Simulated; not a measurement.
**SnSe2: what the settings do to the optical spectrum**

Settings are changed, step by step, from a base run on SnSe2.

Method: DFT, PBE, plane-wave PAW, default files, scalar-relativistic, independent-particle optical response without local fields.

### 1. Starting point

Symmetry: P-3m1, No. 164, trigonal system. The conventional cell has a = 3.811 Å, b = 3.811 Å, c = 6.136 Å, α = 90.00°, β = 90.00°, γ = 120.00°. Sn has 6 Se at 2.68 Å nearest. Nearest to Se lie 3 Sn at 2.68 Å. Farther neighbours and most contacts between anions are not listed.

Coordinates:

```cif
data_structure
_symmetry_space_group_name_H-M 'P 1'
_symmetry_Int_Tables_number 1
_cell_length_a 3.8110
_cell_length_b 3.8110
_cell_length_c 6.1360
_cell_angle_alpha 90.000
_cell_angle_beta 90.000
_cell_angle_gamma 120.000
_cell_volume 77.18
loop_
_atom_site_label
_atom_site_type_symbol
_atom_site_fract_x
_atom_site_fract_y
_atom_site_fract_z
_atom_site_occupancy
Sn1 Sn 0.00000 0.00000 0.00000 1
Se2 Se 0.66667 0.33333 0.75100 1
Se3 Se 0.33333 0.66667 0.24900 1
```

### 2. Spectrum

With the density converged, the vertical transitions are summed over the zone.

File input.yaml:

```yaml
crystal:
  lattice:
    - [3.811, 0.0, 0.0]
    - [-1.9055, 3.3004228138, 0.0]
    - [0.0, 0.0, 6.136]
  atoms:
    - { symbol: Sn, position: [0.0, 0.0, 0.0] }
    - { symbol: Se, position: [0.6666666667, 0.3333333333, 0.751] }
    - { symbol: Se, position: [0.3333333333, 0.6666666667, 0.249] }
kpoints:
  mp_grid: { grid: [7, 7, 4] }
scf:
  occupations: { method: fixed }
hamiltonian:
  xc: pbe
  pseudopotentials: { kind: paw }
output:
  optics:
    e_range: [0, 20]
    de: 0.05
    sigma: 0.1
    nscf_kmesh: { grid: [9, 9, 4] }
    bands: { spectra_wanted_up_to: 20 }
```

Started as:

```sh
$ dft run input.yaml --threads 4 --pin off --max-ram 8192MiB --backend cpu --events-out ev --progress --plain --runs-dir out
```

Numbers of over 12 decimals in the logs are rounded to 6 here.

The log of the run:

```text
[...]
Crystal: 3 atoms, lattice volume = 77.178 Å³
Basis set: ecut = 420 eV, 1485 PW (Γ)
Bands: 28, of which v1, the nominal top of the filled ones, is band 23 counted from 1 (22 counted from 0)
[...]
Space group: P-3m1 (ITA 164), of the structure as read, at distance tolerance 4.3e-5 Å
k-points: 28 of 196
[...]
preconditioner: auto → Resta (q_TF=auto, 2.503 Å⁻¹)  ε∞=2.8  [insulator: Δε(μ)=0.833 eV  Ē_g=16.243 eV  n_scr=22 (ndim 8)  ℏωp=21.6 eV  f_vac=0.080  ε∞_Penn≈2.8]
[...]
SCF 1 converged in 9 iterations: F = -16963.270390 eV  dr2 = 1.03e-12
[...]
SCF converged after 9 iterations
Free energy (F): -16963.270390 eV
[...]
Fermi energy:    8.106149 eV
[...]
(head of the table of spectra)
# eps_inf(xx yy zz) = 11.698296 11.698296 11.125029
# eps_inf_bands = all
# eps_inf_summed_bands(xx yy zz) = 11.644662 11.644662 11.071133
# eps_inf_completed(xx yy zz) = 11.698296 11.698296 11.125029
# k_sum = mesh_cells
# eps2_relative_error = 0.0008
# eps_inf_relative_error = 0.0037
# f_sum_n_eff(xx yy zz) = 22.384622 22.384622 22.366154 of n_electrons = 46.000000
# f_sum_n_eff_momentum_only(xx yy zz) = 17.388742 17.388742 17.265229
# n_bands = 61
# n_bands_set_by = photon_energy
# valid_up_to_ev = 29.346593
# evaluated_top_ev = 80.500000
# all_electron_strengths = true
# band_completion = completed
# lanczos_steps = 7
# wanted_up_to_ev = 20.000000
# change_inside_cells = 0.0008 (estimated)
```

Elapsed: 27 s, on 4 threads of AMD EPYC 9R45, shared host; peak memory 1.1 GiB.

Numbers from this step:

* electronic dielectric constant ε∞, mean over x, y and z (by symmetry where fewer were run): 11.51
* absorption onset, first axis (α over 10⁴ cm⁻¹, or the direct gap if that lies higher): 1.275 eV
* main peak of Im epsilon, first axis: 3.867 eV
* centre of weight of the strongest loss peak in the window: 17.44 eV
* photocurrent from vertical transitions in a film 500 nm thick on a perfect mirror (two passes), AM1.5G, no front reflection, all carriers collected: 37.62 mA/cm²
* least direct gap on the mesh: 1.104 eV
* bands summed: 61
* spectra valid up to: 29.35 eV
* program's estimate of the k-sum error in Im epsilon: 0.08 %
* electrons in the f-sum: 22.38

The Im ε has structure finer than the step of the table below, so its rows give means over 0.5 eV, whole bins alone (the curve runs from 0 to 20 eV). Peaks (eV: height): E ∥ x or y 3.85: 19.1, 5.00: 17.4, 8.45: 5.70; E ∥ z 1.80: 10.2, 5.15: 17.9, 5.75: 18.1, 8.45: 6.05.

Table of Im ε by photon energy; means over each step:

| photon energy (eV) | E ∥ x or y | E ∥ z |
| --- | --- | --- |
| 0.5 | 0 | 0 |
| 1.0 | 0.0342 | 0.211 |
| 1.5 | 2.27 | 5.93 |
| 2.0 | 5.24 | 9.75 |
| 2.5 | 6.88 | 6.63 |
| 3.0 | 7.09 | 3.95 |
| 3.5 | 16.4 | 3.41 |
| 4.0 | 17.6 | 5.15 |
| 4.5 | 15.5 | 9.27 |
| 5.0 | 16.1 | 16.3 |
| 5.5 | 11.0 | 15.7 |
| 6.0 | 8.60 | 13.7 |
| 6.5 | 5.58 | 8.36 |
| 7.0 | 4.14 | 4.80 |
| 7.5 | 2.69 | 3.32 |
| 8.0 | 3.46 | 4.04 |
| 8.5 | 5.04 | 5.60 |
| 9.0 | 3.48 | 4.61 |
| 9.5 | 2.73 | 3.58 |
| 10.0 | 2.10 | 2.75 |
| 10.5 | 1.75 | 1.76 |
| 11.0 | 1.55 | 1.46 |
| 11.5 | 1.28 | 1.36 |
| 12.0 | 1.04 | 1.24 |
| 12.5 | 0.973 | 0.970 |
| 13.0 | 0.932 | 0.767 |
| 13.5 | 0.906 | 0.713 |
| 14.0 | 0.813 | 0.611 |
| 14.5 | 0.612 | 0.508 |
| 15.0 | 0.471 | 0.413 |
| 15.5 | 0.414 | 0.372 |
| 16.0 | 0.382 | 0.395 |
| 16.5 | 0.309 | 0.346 |
| 17.0 | 0.296 | 0.320 |
| 17.5 | 0.294 | 0.309 |
| 18.0 | 0.265 | 0.281 |
| 18.5 | 0.246 | 0.242 |
| 19.0 | 0.209 | 0.214 |
| 19.5 | 0.183 | 0.189 |

### 3. Spin-orbit coupling

Does spin-orbit coupling matter here? It needs spinor wave functions, so it costs several times more.

This step: DFT, PBE, plane-wave PAW, default files, with spin-orbit coupling, independent-particle optical response without local fields.

input.yaml: that of step 2 with these lines changed.

```diff
@@ -15,3 +15,6 @@
   xc: pbe
-  pseudopotentials: { kind: paw }
+  pseudopotentials: { kind: paw_fr }
+magnetization:
+  noncollinear: true
+  spin_orbit: true
 output:
```

The log of the run:

```text
[...]
Crystal: 3 atoms, lattice volume = 77.178 Å³
Basis set: ecut = 420 eV, 1485 PW (Γ)
Bands: 56, of which v1, the nominal top of the filled ones, is band 46 counted from 1 (45 counted from 0)
[...]
k-points: 28 of 196
[...]
SCF 1 converged in 12 iterations: F = -16965.744073 eV  dr2 = 5.85e-13
[...]
SCF converged after 12 iterations
Magnetization: |M| = 0.0000 μB,  M = (+0.0000, +0.0000, +0.0000) μB
[...]
Free energy (F): -16965.744073 eV
[...]
Fermi energy:    8.173518 eV
[...]
(head of the table of spectra)
# eps_inf(xx yy zz) = 11.793014 11.793014 11.168257
# eps_inf_bands = all
# eps_inf_summed_bands(xx yy zz) = 11.738507 11.738507 11.113394
# eps_inf_completed(xx yy zz) = 11.793014 11.793014 11.168257
# k_sum = mesh_cells
# eps2_relative_error = 0.0007
# eps_inf_relative_error = 0.0037
# f_sum_n_eff(xx yy zz) = 22.270083 22.270083 22.245575 of n_electrons = 46.000000
# f_sum_n_eff_momentum_only(xx yy zz) = 17.362117 17.362117 17.238711
# n_bands = 121
# n_bands_set_by = photon_energy
# valid_up_to_ev = 29.330510
# evaluated_top_ev = 81.000000
# all_electron_strengths = true
# band_completion = completed
# lanczos_steps = 7
# wanted_up_to_ev = 20.000000
# change_inside_cells = 0.0009 (estimated)
```

The job ended after 4.4 min (4 threads; peak memory 2.6 GiB; 15 min of CPU time).

Numbers from this step:

```
electronic dielectric constant ε∞, mean over x, y and z (by symmetry where fewer were run)                                                          : 11.58
absorption onset, first axis (α over 10⁴ cm⁻¹, or the direct gap if that lies higher)                                                               : 1.249 eV
main peak of Im epsilon, first axis                                                                                                                 : 3.845 eV
photocurrent from vertical transitions in a film 500 nm thick on a perfect mirror (two passes), AM1.5G, no front reflection, all carriers collected : 38.98 mA/cm²
least direct gap on the mesh                                                                                                                        : 1.059 eV
bands summed                                                                                                                                        : 121
spectra valid up to                                                                                                                                 : 29.33 eV
program's estimate of the k-sum error in Im epsilon                                                                                                 : 0.07 %
electrons in the f-sum                                                                                                                              : 22.27
```

The Im ε, E ∥ x or y has structure finer than the step of the table below, so its rows give means over 0.5 eV, whole bins alone (the curve runs from 0 to 20 eV). Peaks (eV: height): base run 3.85: 19.1, 5.00: 17.4, 8.45: 5.70; spin-orbit coupling 3.85: 18.6, 8.45: 5.59.

The runs together, line E ∥ x or y. Im ε, E ∥ x or y against photon energy; means over each step:

| photon energy (eV) | base run | spin-orbit coupling |
| --- | --- | --- |
| 0.5 | 0 | 0 |
| 1.0 | 0.0342 | 0.0746 |
| 1.5 | 2.27 | 2.48 |
| 2.0 | 5.24 | 5.32 |
| 2.5 | 6.88 | 7.19 |
| 3.0 | 7.09 | 7.90 |
| 3.5 | 16.4 | 15.8 |
| 4.0 | 17.6 | 17.5 |
| 4.5 | 15.5 | 15.7 |
| 5.0 | 16.1 | 15.2 |
| 5.5 | 11.0 | 11.0 |
| 6.0 | 8.60 | 8.42 |
| 6.5 | 5.58 | 5.54 |
| 7.0 | 4.14 | 4.29 |
| 7.5 | 2.69 | 2.81 |
| 8.0 | 3.46 | 3.44 |
| 8.5 | 5.04 | 4.91 |
| 9.0 | 3.48 | 3.59 |
| 9.5 | 2.73 | 2.71 |
| 10.0 | 2.10 | 2.13 |
| 10.5 | 1.75 | 1.75 |
| 11.0 | 1.55 | 1.56 |
| 11.5 | 1.28 | 1.28 |
| 12.0 | 1.04 | 1.04 |
| 12.5 | 0.973 | 0.978 |
| 13.0 | 0.932 | 0.933 |
| 13.5 | 0.906 | 0.908 |
| 14.0 | 0.813 | 0.818 |
| 14.5 | 0.612 | 0.615 |
| 15.0 | 0.471 | 0.473 |
| 15.5 | 0.414 | 0.417 |
| 16.0 | 0.382 | 0.386 |
| 16.5 | 0.309 | 0.313 |
| 17.0 | 0.296 | 0.300 |
| 17.5 | 0.294 | 0.296 |
| 18.0 | 0.265 | 0.266 |
| 18.5 | 0.246 | 0.242 |
| 19.0 | 0.209 | 0.213 |
| 19.5 | 0.183 | 0.183 |

ε∞ goes from 11.5 to 11.6, the least direct gap goes from 1.10 to 1.06 eV, the onset goes from 1.27 to 1.25 eV and the main peak goes from 3.87 to 3.85 eV, at 9.6 times the base run's time.

### 4. Summary of results

```
electronic dielectric constant ε∞, mean over x, y and z (by symmetry where fewer were run) (independent particles)                                  : 11.5
absorption onset, first axis (α over 10⁴ cm⁻¹, or the direct gap if that lies higher)                                                               : 1.27 eV
main peak of Im epsilon, first axis                                                                                                                 : 3.87 eV
centre of weight of the strongest loss peak in the window, first axis                                                                               : 17.4 eV
photocurrent from vertical transitions in a film 500 nm thick on a perfect mirror (two passes), AM1.5G, no front reflection, all carriers collected : 37.6 mA/cm²
```

ε∞ changes by under 1 % in “spin-orbit coupling”. The absorption coefficient passes 10⁴ cm⁻¹ at 1.27 eV, in the infrared, so it absorbs across the visible. Excitons and phonon-assisted transitions are missing, and so are local fields; PBE gaps are as a rule too small, which pulls the onset down and ε∞ up. In the base run ε includes the program's bounded estimate of what the bands above those summed add. Spin-orbit coupling is left out of the base run although heavy atoms are present.

[Logs are printed without paths, hosts, clocks, repeated set-up lines and the standing remarks that a program may print on its own settings, such as how far it seeks lower states.]

[Hosts, paths, dates, database ids (printed as entryN), source tags and the programs' standing remarks are cut or masked in the printed files.]
